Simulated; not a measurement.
## AlAs: convergence and level of theory in optics

How far do the settings move the optical read-outs of AlAs?

Method: DFT, PBE, plane-wave PAW, default files, scalar-relativistic, independent-particle optical response without local fields.

### Step 1. The structure

Symmetry: F-43m, No. 216, cubic system. Conventional cell: a = 5.661 Å, b = 5.661 Å, c = 5.661 Å, α = 90.00°, β = 90.00°, γ = 90.00°. As has 4 Al at 2.45 Å nearest. Nearest to Al lie 4 As at 2.45 Å. Farther neighbours are not listed.

### Step 2. Spectrum

The spectrum is a sum over vertical transitions between filled and empty bands at the fixed density, so many empty bands are needed.

File input.yaml:

```yaml
crystal:
  lattice:
    - [0.0, 2.8304, 2.8304]
    - [2.8304, 0.0, 2.8304]
    - [2.8304, 2.8304, 0.0]
  atoms:
    - { symbol: As, position: [0.75, 0.75, 0.75] }
    - { symbol: Al, position: [0.0, 0.0, 0.0] }
kpoints:
  mp_grid: { grid: [7, 7, 7] }
scf:
  occupations: { method: fixed }
hamiltonian:
  xc: pbe
  pseudopotentials: { kind: paw }
output:
  optics:
    e_range: [0, 22]
    de: 0.05
    sigma: 0.2
    nscf_kmesh: { grid: [12, 12, 12] }
    bands: { spectra_wanted_up_to: 22 }
```

Command:

```
$ dft run input.yaml --threads 4 --pin off --max-ram 8192MiB --backend cpu --events-out ev --progress --plain --runs-dir out
```

Numbers of over 12 decimals in the logs are rounded to 6 here.

Log:

```text
[...]
Crystal: 2 atoms, lattice volume = 45.350 Å³
Basis set: ecut = 420 eV, 893 PW (Γ)
Bands: 13, of which v1, the nominal top of the filled ones, is band 9 counted from 1 (8 counted from 0)
[...]
Space group: F-43m (ITA 216), of the structure as read, at distance tolerance 3.6e-5 Å
k-points: 20 of 343 (time reversal used)
[...]
preconditioner: auto → none  [insulator: Δε(μ)=1.530 eV  Ē_g=9.902 eV  n_scr=14 (ndim 8)  ℏωp=15.6 eV  f_vac=0.006  ε∞_Penn≈3.5]
[...]
SCF 1 converged in 7 iterations: F = -5394.598939 eV  dr2 = 9.16e-12
[...]
SCF converged after 7 iterations
Free energy (F): -5394.598939 eV
[...]
Fermi energy:    6.368549 eV
[...]
(head of the table of spectra)
# eps_inf(xx yy zz) = 9.878396 9.878396 9.878396
# eps_inf_bands = all
# eps_inf_summed_bands(xx yy zz) = 9.856529 9.856529 9.856529
# eps_inf_completed(xx yy zz) = 9.878396 9.878396 9.878396
# k_sum = mesh_cells
# eps2_relative_error = 0.0006
# eps_inf_relative_error = 0.0037
# f_sum_n_eff(xx yy zz) = 8.672701 8.672701 8.672701 of n_electrons = 18.000000
# f_sum_n_eff_momentum_only(xx yy zz) = 8.204374 8.204374 8.204374
# n_bands = 35
# n_bands_set_by = photon_energy
# valid_up_to_ev = 32.194743
# evaluated_top_ev = 72.300000
# all_electron_strengths = true
# band_completion = completed
# lanczos_steps = 6
# wanted_up_to_ev = 22.000000
# change_inside_cells = 0.0000 (estimated)
```

Wall time 6 s (4 threads of Intel Xeon Platinum 8375C at 2.90GHz (Ice Lake), shared host); peak memory 0.67 GiB; 22 s of CPU time.

This step gave:

| Quantity | Value |
| --- | --- |
| electronic dielectric constant ε∞, mean over x, y and z (by symmetry where fewer were run) | 9.878 |
| absorption onset, first axis (α over 10⁴ cm⁻¹, or the direct gap if that lies higher) | 2.124 eV |
| main peak of Im epsilon, first axis | 4.237 eV |
| centre of weight of the strongest loss peak in the window | 16.23 eV |
| photocurrent from vertical transitions in a film 500 nm thick on a perfect mirror (two passes), AM1.5G, no front reflection, all carriers collected | 11.80 mA/cm² |
| least direct gap on the mesh | 2.054 eV |
| bands summed | 35 |
| spectra valid up to | 32.19 eV |
| program's estimate of the k-sum error in Im epsilon | 0.06 % |
| electrons in the f-sum | 8.673 |

The Im ε, any direction has structure finer than the step of the table below, so its rows give means over 1 eV, whole bins alone (the curve runs from 0 to 22 eV). Peaks (eV: height): 4.2: 36.3.

The Im ε, any direction by photon energy; means over each step:

```csv
photon energy (eV),"Im ε, any direction"
1,0
2,0.295
3,6.39
4,23.7
5,14.6
6,8.57
7,4.36
8,2.78
9,1.74
10,1.13
11,0.656
12,0.449
13,0.340
14,0.302
15,0.292
16,0.209
17,0.167
18,0.176
19,0.125
20,0.105
21,0.0902
```

### Step 3. Sum at the mesh points, 11×11×11

How good is the plain sum over mesh points?

Changes to input.yaml since step 2:

```diff
@@ -20,3 +20,4 @@
     sigma: 0.2
-    nscf_kmesh: { grid: [12, 12, 12] }
+    nscf_kmesh: { grid: [11, 11, 11] }
+    kdotp_interpolation: "off"
     bands: { spectra_wanted_up_to: 22 }
```

Log:

```text
[...]
Crystal: 2 atoms, lattice volume = 45.350 Å³
Basis set: ecut = 420 eV, 893 PW (Γ)
Bands: 13, of which v1, the nominal top of the filled ones, is band 9 counted from 1 (8 counted from 0)
[...]
k-points: 20 of 343 (time reversal used)
[...]
SCF 1 converged in 7 iterations: F = -5394.598939 eV  dr2 = 9.16e-12
[...]
SCF converged after 7 iterations
Free energy (F): -5394.598939 eV
[...]
Fermi energy:    6.368549 eV
[...]
(head of the table of spectra)
# eps_inf(xx yy zz) = 9.959145 9.959145 9.959145
# eps_inf_bands = all
# eps_inf_summed_bands(xx yy zz) = 9.937283 9.937283 9.937283
# eps_inf_completed(xx yy zz) = 9.959145 9.959145 9.959145
# k_sum = mesh_points (output.optics.kdotp_interpolation: off)
# eps_inf_relative_error = 0.0137
# f_sum_n_eff(xx yy zz) = 8.673740 8.673740 8.673740 of n_electrons = 18.000000
# f_sum_n_eff_momentum_only(xx yy zz) = 8.215247 8.215247 8.215247
# n_bands = 35
# n_bands_set_by = photon_energy
# valid_up_to_ev = 32.777452
# evaluated_top_ev = 71.900000
# all_electron_strengths = true
# band_completion = completed
# lanczos_steps = 6
# wanted_up_to_ev = 22.000000
```

Run time: 2.7 s. Hardware: 4 threads; peak memory 0.45 GiB.

This step gave:

| Property | Result |
| --- | --- |
| electronic dielectric constant ε∞, mean over x, y and z (by symmetry where fewer were run) | 9.959 |
| centre of weight of the strongest loss peak in the window | 16.24 eV |
| spectra valid up to | 32.78 eV |
| electrons in the f-sum | 8.674 |

The sum runs over mesh points 0.17 Å⁻¹ apart with no interpolation, so peaks are partly noise of the mesh and static values carry its error.

The Im ε has structure finer than the step of the table below, so its rows give means over 1 eV, whole bins alone (the curve runs from 0 to 22 eV). Peaks (eV: height): base run 4.2: 36.3; sum at the mesh points, 11×11×11 4.2: 34.7, 5.0: 18.7.

The runs together. Table of Im ε by photon energy; means over each step:

```csv
photon energy (eV),base run,"sum at the mesh points, 11×11×11"
1,0,0
2,0.295,0.329
3,6.39,6.37
4,23.7,23.4
5,14.6,16.2
6,8.57,7.50
7,4.36,4.48
8,2.78,2.68
9,1.74,1.80
10,1.13,1.16
11,0.656,0.665
12,0.449,0.455
13,0.340,0.313
14,0.302,0.325
15,0.292,0.287
16,0.209,0.205
17,0.167,0.183
18,0.176,0.162
19,0.125,0.132
20,0.105,0.101
21,0.0902,0.0859
```

ε∞ goes from 9.88 to 9.96, the least direct gap stays at 2.05 eV and the centre of weight of the strongest loss peak stays at 16.2 eV, in 44 % of the base run's time.

### Step 4. Norm-conserving files

Norm-conserving potentials need a higher cutoff and treat the core region otherwise than PAW, so they check the potentials.

This step: DFT, PBE, plane waves, norm-conserving files, scalar-relativistic, independent-particle optical response without local fields.

input.yaml, the sections that differ from step 3:

```yaml
hamiltonian:
  xc: pbe
  pseudopotentials: { kind: nc }
output:
  optics:
    e_range: [0, 22]
    de: 0.05
    sigma: 0.2
    nscf_kmesh: { grid: [12, 12, 12] }
    bands: { spectra_wanted_up_to: 22 }
# crystal, kpoints, scf: as in step 3
```

Log:

```text
[...]
Crystal: 2 atoms, lattice volume = 45.350 Å³
Basis set: ecut = 1142.878222 eV, 3943 PW (Γ)
Bands: 13, of which v1, the nominal top of the filled ones, is band 9 counted from 1 (8 counted from 0)
[...]
k-points: 20 of 343 (time reversal used)
[...]
SCF 1 converged in 7 iterations: F = -3054.473406 eV  dr2 = 4.69e-10
[...]
SCF converged after 7 iterations
Free energy (F): -3054.473406 eV
[...]
Fermi energy:    6.499169 eV
[...]
(head of the table of spectra)
# eps_inf(xx yy zz) = 9.858350 9.858350 9.858350
# eps_inf_bands = all
# eps_inf_summed_bands(xx yy zz) = 9.821356 9.821356 9.821356
# eps_inf_completed(xx yy zz) = 9.858350 9.858350 9.858350
# k_sum = mesh_cells
# eps2_relative_error = 0.0007
# eps_inf_relative_error = 0.0037
# f_sum_n_eff(xx yy zz) = 9.463756 9.463756 9.463756 of n_electrons = 18.000000
# f_sum_n_eff_momentum_only(xx yy zz) = 8.300148 8.300148 8.300148
# n_bands = 35
# n_bands_set_by = photon_energy
# valid_up_to_ev = 32.136784
# evaluated_top_ev = 72.400000
# band_completion = completed
# lanczos_steps = 9
# wanted_up_to_ev = 22.000000
# change_inside_cells = 0.0001 (estimated)
```

The job ended after 15 s (4 threads; peak memory 0.93 GiB).

This step gave:

```
electronic dielectric constant ε∞, mean over x, y and z (by symmetry where fewer were run)                                                          : 9.858
absorption onset, first axis (α over 10⁴ cm⁻¹, or the direct gap if that lies higher)                                                               : 2.114 eV
main peak of Im epsilon, first axis                                                                                                                 : 4.236 eV
centre of weight of the strongest loss peak in the window                                                                                           : 15.98 eV
photocurrent from vertical transitions in a film 500 nm thick on a perfect mirror (two passes), AM1.5G, no front reflection, all carriers collected : 11.99 mA/cm²
least direct gap on the mesh                                                                                                                        : 2.044 eV
spectra valid up to                                                                                                                                 : 32.14 eV
program's estimate of the k-sum error in Im epsilon                                                                                                 : 0.07 %
electrons in the f-sum                                                                                                                              : 9.464
```

The Im ε has structure finer than the step of the table below, so its rows give means over 1 eV, whole bins alone (the curve runs from 0 to 22 eV). Peaks (eV: height): base run 4.2: 36.3; norm-conserving files 4.2: 36.1.

The runs together. The Im ε by photon energy; means over each step:

```csv
photon energy (eV),base run,norm-conserving files
1,0,0
2,0.295,0.305
3,6.39,6.44
4,23.7,23.6
5,14.6,14.5
6,8.57,8.50
7,4.36,4.31
8,2.78,2.74
9,1.74,1.71
10,1.13,1.11
11,0.656,0.642
12,0.449,0.439
13,0.340,0.333
14,0.302,0.295
15,0.292,0.283
16,0.209,0.203
17,0.167,0.159
18,0.176,0.164
19,0.125,0.116
20,0.105,0.0954
21,0.0902,0.0818
```

ε∞ goes from 9.88 to 9.86, the least direct gap goes from 2.05 to 2.04 eV, the onset goes from 2.12 to 2.11 eV and the main peak stays at 4.24 eV, at 2.5 times the base run's time.

### Step 5. Runs side by side

Times are for 4 threads of Intel Xeon Platinum 8375C at 2.90GHz (Ice Lake), shared host. Results by setting:

```csv
no.,run,"electronic dielectric constant ε∞, mean over x, y and z (by symmetry where fewer were run)",centre of weight of the strongest loss peak in the window (eV),least direct gap on the mesh (eV),time,memory (GiB)
1,spectrum,9.878,16.23,2.054,6 s,0.67
2,"sum at the mesh points, 11×11×11 (k not converged)",9.959,16.24,2.054,2.7 s,0.45
3,norm-conserving files,9.858,15.98,2.044,15 s,0.93
```

### Step 6. Results

```
electronic dielectric constant ε∞, mean over x, y and z (by symmetry where fewer were run) (independent particles)                                  : 9.88
absorption onset, first axis (α over 10⁴ cm⁻¹, or the direct gap if that lies higher)                                                               : 2.12 eV
main peak of Im epsilon, first axis                                                                                                                 : 4.24 eV
centre of weight of the strongest loss peak in the window, first axis                                                                               : 16.2 eV
photocurrent from vertical transitions in a film 500 nm thick on a perfect mirror (two passes), AM1.5G, no front reflection, all carriers collected : 11.8 mA/cm²
```

ε∞ changes by under 1 % in “sum at the mesh points, 11×11×11” and “norm-conserving files”. The absorption coefficient passes 10⁴ cm⁻¹ at 2.12 eV, inside the visible range. Excitons and phonon-assisted transitions are missing, and so are local fields; PBE gaps are as a rule too small, which pulls the onset down and ε∞ up. In the base run ε includes the program's bounded estimate of what the bands above those summed add.

[Logs are printed without paths, hosts, clocks, repeated set-up lines and the standing remarks that a program may print on its own settings, such as how far it seeks lower states.]

[Hosts, paths, dates, database ids (printed as entryN), source tags and the programs' standing remarks are cut or masked in the printed files.]
